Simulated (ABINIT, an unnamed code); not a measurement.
## Calcium (Fm-3m): electron-phonon coupling

How strong is the electron-phonon coupling in Calcium (Fm-3m)?

Program: ABINIT 10.8.3. Level of theory: DFT PBE, scalar-relativistic, plane waves, PseudoDojo norm-conserving pseudopotentials. Results are calculated unless marked as measured.

### 1. Set-up

The structure is cubic, space group Fm-3m (No. 225). The conventional cell has a = 5.588 Å, b = 5.588 Å, c = 5.588 Å, α = 90.00°, β = 90.00°, γ = 90.00°. Nearest to Ca lie 12 Ca at 3.95 Å.

### 2. A probe with smearing

A first run with smearing and empty bands tells whether the crystal has a gap, which decides between fixed occupations and smearing later on.

Contents of probe.abi:

```
# ground state
tolvrs 1.0d-08
prtden 1
prtwf 1

# basis, mesh and filling
ecut 28.0
ngkpt 6 6 6
nshiftk 1
shiftk 0.0 0.0 0.0
istwfk *1
occopt 7
tsmear 0.005
nband 11
nstep 100
diemac 9.0
prtebands 0
prtgsr 0

# cell and atoms
acell 3*1.0 Angstrom
rprim 
    0.0 2.7942 2.7942
    2.7942 0.0 2.7942
    2.7942 2.7942 0.0
ntypat 1
znucl 20
natom 1
typat 1
xred 
    0.0 0.0 0.0
pp_dirpath "./pseudo"
pseudos "Ca.upf"
```

Launch:

```
OMP_NUM_THREADS=1 mpirun -n 4 abinit probe.abi > probe.log
```

Numbers of over 12 decimals in the logs are rounded to 6 here.

probe.abo, the main output file:

```text
[banners, grids, parts of the stress and lines that vanish by symmetry left out]
- input  file    -> probe.abi
- output file    -> probe.abo
- root for input  files -> probei
[...]
Symmetries : space group Fm -3 m (#225); Bravais cF (face-center cubic)
[...]
mpw =        2100          nfft =       46656          nkpt =          16
[...]
== DATASET  1 ==================================================================
[...]
cutoff_energies: {ecut:  28.0, pawecutdg:  -1.0, }
[...]
ETOT  1  -38.701673584634    -3.870E+01 6.609E-02 1.332E+00
 ETOT  2  -38.711304545333    -9.631E-03 1.222E-02 6.244E-02
 ETOT  3  -38.711314729800    -1.018E-05 4.615E-03 1.154E-02
 ETOT  4  -38.711316459145    -1.729E-06 6.669E-04 1.757E-04
 ETOT  5  -38.711316472741    -1.360E-08 3.523E-04 1.606E-06
 ETOT  6  -38.711316472955    -2.142E-10 5.636E-04 6.004E-08
 ETOT  7  -38.711316472965    -9.763E-12 4.288E-04 8.737E-10
 At SCF step    7       vres2   =  8.74E-10 < tolvrs=  1.00E-08 =>converged.
[...]
sigma(1 1)=  3.28276646E-05  sigma(3 2)=  0.00000000E+00
  sigma(2 2)=  3.28276646E-05  sigma(3 1)=  0.00000000E+00
  sigma(3 3)=  3.28276646E-05  sigma(2 1)=  0.00000000E+00
[...]
convergence: {deltae: -9.763E-12, res2:  8.737E-10, residm:  4.288E-04, diffor: null, }
etotal    :  -3.87113165E+01
[...]
sigma(1 1)=  3.28276646E-05  sigma(3 2)=  0.00000000E+00
  sigma(2 2)=  3.28276646E-05  sigma(3 1)=  0.00000000E+00
  sigma(3 3)=  3.28276646E-05  sigma(2 1)=  0.00000000E+00
[...]
- sigma(1 1)=  9.65823238E-01  sigma(3 2)=  0.00000000E+00
- sigma(2 2)=  9.65823238E-01  sigma(3 1)=  0.00000000E+00
- sigma(3 3)=  9.65823238E-01  sigma(2 1)=  0.00000000E+00
[...]
fcart     -0.0000000000E+00 -0.0000000000E+00 -0.0000000000E+00
           strten      3.2827664607E-05  3.2827664607E-05  3.2827664607E-05
================================================================================

[key lines of the parts left out:]
pressure_GPa:  -9.6582E-01
```

Run time: 2.8 s. Hardware: 4 MPI ranks of Intel Xeon 6975P-C (Granite Rapids), shared host; 10 s of CPU time.

Numbers from this step:

```yaml
volume_per_atom: 43.63 Å³
pressure: -0.9658 GPa
gap_on_the_k_mesh: 0 eV
```

No gap opens on this mesh, so smearing is kept; the printed pressure holds the stress of the finite basis too.

### 3. Relaxation

The harmonic expansion needs vanishing forces, and a free crystal bears no stress, so cell and atoms are brought to rest. Stress is more sensitive to the basis than forces are: the last 3 Ha under the cutoff are smoothed with ecutsm, and the cutoff is raised above that of the later runs.

Contents of relax.abi:

```
# relaxation
ionmov 2
optcell 2
dilatmx 1.08
ntime 40
tolmxf 1.0d-05
tolvrs 1.0d-14
prtwf 0
prtden 0
chksymtnons 0

# basis, mesh and filling
ecut 35.0
ecutsm 3.0
ngkpt 8 8 8
nshiftk 1
shiftk 0.0 0.0 0.0
istwfk *1
occopt 7
tsmear 0.01
nband 11
nstep 100
diemac 1000000.0
prtebands 0
prtgsr 0

# cell and atoms
acell 3*1.0 Angstrom
rprim 
    0.0 2.7942 2.7942
    2.7942 0.0 2.7942
    2.7942 2.7942 0.0
ntypat 1
znucl 20
natom 1
typat 1
xred 
    0.0 0.0 0.0
pp_dirpath "./pseudo"
pseudos "Ca.upf"
```

Launch:

```
OMP_NUM_THREADS=1 mpirun -n 4 abinit relax.abi > relax.log
```

relax.abo, the main output file:

```text
[banners, grids, parts of the stress and lines that vanish by symmetry left out]
- input  file    -> relax.abi
- output file    -> relax.abo
- root for input  files -> relaxi
[...]
Symmetries : space group Fm -3 m (#225); Bravais cF (face-center cubic)
[...]
mpw =        3695          nfft =       91125          nkpt =          29
[...]
== DATASET  1 ==================================================================
[...]
cutoff_energies: {ecut:  35.0, pawecutdg:  -1.0, }
[...]
ETOT  1  -38.701339894832    -3.870E+01 1.198E-01 2.241E+00
 ETOT  2  -38.713088830346    -1.175E-02 6.700E-02 1.666E-01
 ETOT  3  -38.713095622695    -6.792E-06 5.388E-03 1.730E-02
 ETOT  4  -38.713096552406    -9.297E-07 3.128E-03 3.502E-04
 ETOT  5  -38.713096576482    -2.408E-08 3.222E-03 2.020E-05
[...]
At SCF step   10       vres2   =  3.63E-15 < tolvrs=  1.00E-14 =>converged.
[...]
sigma(1 1)=  1.83254127E-05  sigma(3 2)=  0.00000000E+00
  sigma(2 2)=  1.83254127E-05  sigma(3 1)=  0.00000000E+00
  sigma(3 3)=  1.83254127E-05  sigma(2 1)=  0.00000000E+00
[...]
convergence: {deltae: -3.027E-12, res2:  3.627E-15, residm:  4.684E-05, diffor: null, }
etotal    :  -3.87130966E+01
[...]
ETOT  1  -38.713092572529    -3.871E+01 6.886E-05 1.715E-01
[...]
At SCF step    9       vres2   =  4.97E-16 < tolvrs=  1.00E-14 =>converged.
[...]
sigma(1 1)=  1.74516415E-05  sigma(3 2)=  0.00000000E+00
  sigma(2 2)=  1.74516415E-05  sigma(3 1)=  0.00000000E+00
  sigma(3 3)=  1.74516415E-05  sigma(2 1)=  0.00000000E+00
[...]
convergence: {deltae: -3.951E-12, res2:  4.968E-16, residm:  2.195E-05, diffor: null, }
etotal    :  -3.87131053E+01
[...]
ETOT  1  -38.707615056654    -3.871E+01 6.966E-02 6.865E+01
[...]
At SCF step   10       vres2   =  5.69E-16 < tolvrs=  1.00E-14 =>converged.
[...]
sigma(1 1)= -5.34947190E-07  sigma(3 2)=  0.00000000E+00
  sigma(2 2)= -5.34947190E-07  sigma(3 1)=  0.00000000E+00
  sigma(3 3)= -5.34947190E-07  sigma(2 1)=  0.00000000E+00
[...]
convergence: {deltae: -3.439E-12, res2:  5.688E-16, residm:  1.051E-04, diffor: null, }
etotal    :  -3.87131856E+01
[...]
ETOT  1  -38.713181789849    -3.871E+01 9.978E-06 5.365E-02
[...]
ETOT  8  -38.713185676972    -9.450E-13 4.016E-06 3.450E-14
 ETOT  9  -38.713185676973    -1.066E-12 1.221E-06 1.090E-16
 At SCF step    9       vres2   =  1.09E-16 < tolvrs=  1.00E-14 =>converged.
[...]
sigma(1 1)=  1.42366856E-08  sigma(3 2)=  0.00000000E+00
  sigma(2 2)=  1.42366856E-08  sigma(3 1)=  0.00000000E+00
  sigma(3 3)=  1.42366856E-08  sigma(2 1)=  0.00000000E+00
[...]
convergence: {deltae: -1.066E-12, res2:  1.090E-16, residm:  1.221E-06, diffor: null, }
etotal    :  -3.87131857E+01
[...]
At Broyd/MD step   4, gradients are converged :
[...]
sigma(1 1)=  1.42366856E-08  sigma(3 2)=  0.00000000E+00
  sigma(2 2)=  1.42366856E-08  sigma(3 1)=  0.00000000E+00
  sigma(3 3)=  1.42366856E-08  sigma(2 1)=  0.00000000E+00
[...]
- sigma(1 1)=  4.18857750E-04  sigma(3 2)=  0.00000000E+00
- sigma(2 2)=  4.18857751E-04  sigma(3 1)=  0.00000000E+00
- sigma(3 3)=  4.18857750E-04  sigma(2 1)=  0.00000000E+00
[...]
fcart     -0.0000000000E+00 -0.0000000000E+00 -0.0000000000E+00
           strten      1.4236685570E-08  1.4236685571E-08  1.4236685571E-08
================================================================================

[key lines of the parts left out:]
pressure_GPa:  -4.1886E-04
Total energy (etotal) [Ha]= -3.87131856769729E+01
```

Wall time 28 s (4 MPI ranks).

The steps of the relaxation:

```csv
step,energy less that of the first step (eV),largest force (eV/Å),volume (Å³)
1,0.0000,0.0000,43.63
2,-0.0002,0.0000,43.56
3,-0.0024,0.0000,42.19
4,-0.0024,0.0000,42.23
```

```csv
"conventional cell, symmetrised",before,after,change
a (Å),5.588,5.528,-1.1 %
b (Å),5.588,5.528,-1.1 %
c (Å),5.588,5.528,-1.1 %
volume (Å³/atom),43.63,42.23,-3.2 %
```

Final coordinates:

```cif
data_structure
_symmetry_space_group_name_H-M 'P 1'
_symmetry_Int_Tables_number 1
_cell_length_a 3.9087
_cell_length_b 3.9087
_cell_length_c 3.9087
_cell_angle_alpha 60.000
_cell_angle_beta 60.000
_cell_angle_gamma 60.000
_cell_volume 42.23
loop_
_atom_site_label
_atom_site_type_symbol
_atom_site_fract_x
_atom_site_fract_y
_atom_site_fract_z
_atom_site_occupancy
Ca1 Ca 0.00000 0.00000 0.00000 1
```

Read from the output:

```yaml
volume_per_atom: 42.23 Å³
pressure: -4.19e-4 GPa
```

The volume changes by -3.2 % in this run and stands -3.2 % from the first cell.

### 4. Ground state

The response is built on these wavefunctions, so the potential is converged far more tightly than an energy would need. Smearing stays on, as the first look found no gap above 0.3 eV.

Contents of gs.abi:

```
# ground state
tolvrs 1.0d-16
prtden 1
prtwf 1

# basis, mesh and filling
ecut 28.0
ngkpt 8 8 8
nshiftk 1
shiftk 0.0 0.0 0.0
istwfk *1
occopt 7
tsmear 0.01
nband 11
nstep 100
diemac 1000000.0
prtebands 0
prtgsr 0

# cell and atoms
acell 3*1.0 Angstrom
rprim 
    0.0 2.76386458 2.76386458
    2.76386458 0.0 2.76386458
    2.76386458 2.76386458 0.0
ntypat 1
znucl 20
natom 1
typat 1
xred 
    0.0 0.0 0.0
pp_dirpath "./pseudo"
pseudos "Ca.upf"
```

Launch:

```
OMP_NUM_THREADS=1 mpirun -n 4 abinit gs.abi > gs.log
```

gs.abo, the main output file:

```text
[banners, grids, parts of the stress and lines that vanish by symmetry left out]
- input  file    -> gs.abi
- output file    -> gs.abo
- root for input  files -> gsi
[...]
Symmetries : space group Fm -3 m (#225); Bravais cF (face-center cubic)
[...]
mpw =        2044          nfft =       46656          nkpt =          29
[...]
== DATASET  1 ==================================================================
[...]
cutoff_energies: {ecut:  28.0, pawecutdg:  -1.0, }
[...]
ETOT  1  -38.700870921997    -3.870E+01 1.277E-01 1.112E+00
 ETOT  2  -38.712804113770    -1.193E-02 7.386E-03 7.755E-02
 ETOT  3  -38.712809841702    -5.728E-06 3.131E-03 8.257E-03
 ETOT  4  -38.712810724649    -8.829E-07 2.384E-03 1.391E-04
 ETOT  5  -38.712810742724    -1.807E-08 1.106E-03 7.214E-06
[...]
ETOT 10  -38.712810743606     7.461E-13 5.064E-05 9.948E-16
 ETOT 11  -38.712810743607    -1.137E-12 1.931E-05 7.922E-18
 At SCF step   11       vres2   =  7.92E-18 < tolvrs=  1.00E-16 =>converged.
[...]
sigma(1 1)=  1.27317610E-05  sigma(3 2)=  0.00000000E+00
  sigma(2 2)=  1.27317610E-05  sigma(3 1)=  0.00000000E+00
  sigma(3 3)=  1.27317610E-05  sigma(2 1)=  0.00000000E+00
[...]
convergence: {deltae: -1.137E-12, res2:  7.922E-18, residm:  1.931E-05, diffor: null, }
etotal    :  -3.87128107E+01
[...]
sigma(1 1)=  1.27317610E-05  sigma(3 2)=  0.00000000E+00
  sigma(2 2)=  1.27317610E-05  sigma(3 1)=  0.00000000E+00
  sigma(3 3)=  1.27317610E-05  sigma(2 1)=  0.00000000E+00
[...]
- sigma(1 1)=  3.74581342E-01  sigma(3 2)=  0.00000000E+00
- sigma(2 2)=  3.74581342E-01  sigma(3 1)=  0.00000000E+00
- sigma(3 3)=  3.74581342E-01  sigma(2 1)=  0.00000000E+00
[...]
fcart     -0.0000000000E+00 -0.0000000000E+00 -0.0000000000E+00
           strten      1.2731761028E-05  1.2731761028E-05  1.2731761028E-05
================================================================================

[key lines of the parts left out:]
pressure_GPa:  -3.7458E-01
```

The job ended after 5.2 s (4 MPI ranks; 20 s of CPU time).

Numbers from this step:

| Quantity | Value |
| --- | --- |
| pressure | -0.3746 GPa |

The cell stands at -0.37 GPa: the relaxation ran with a smoothed and higher cutoff, and the difference is a stress of the finite basis.

(Part 1 of 6 ends here.)

[Host names and launcher messages were left out of these logs when they were recorded.]

[Logs are printed without paths, hosts, clocks, repeated set-up lines and the standing remarks that a program may print on its own settings, such as how far it seeks lower states.]

[Hosts, paths, dates, database ids (printed as entryN), source tags and the programs' standing remarks are cut or masked in the printed files.]
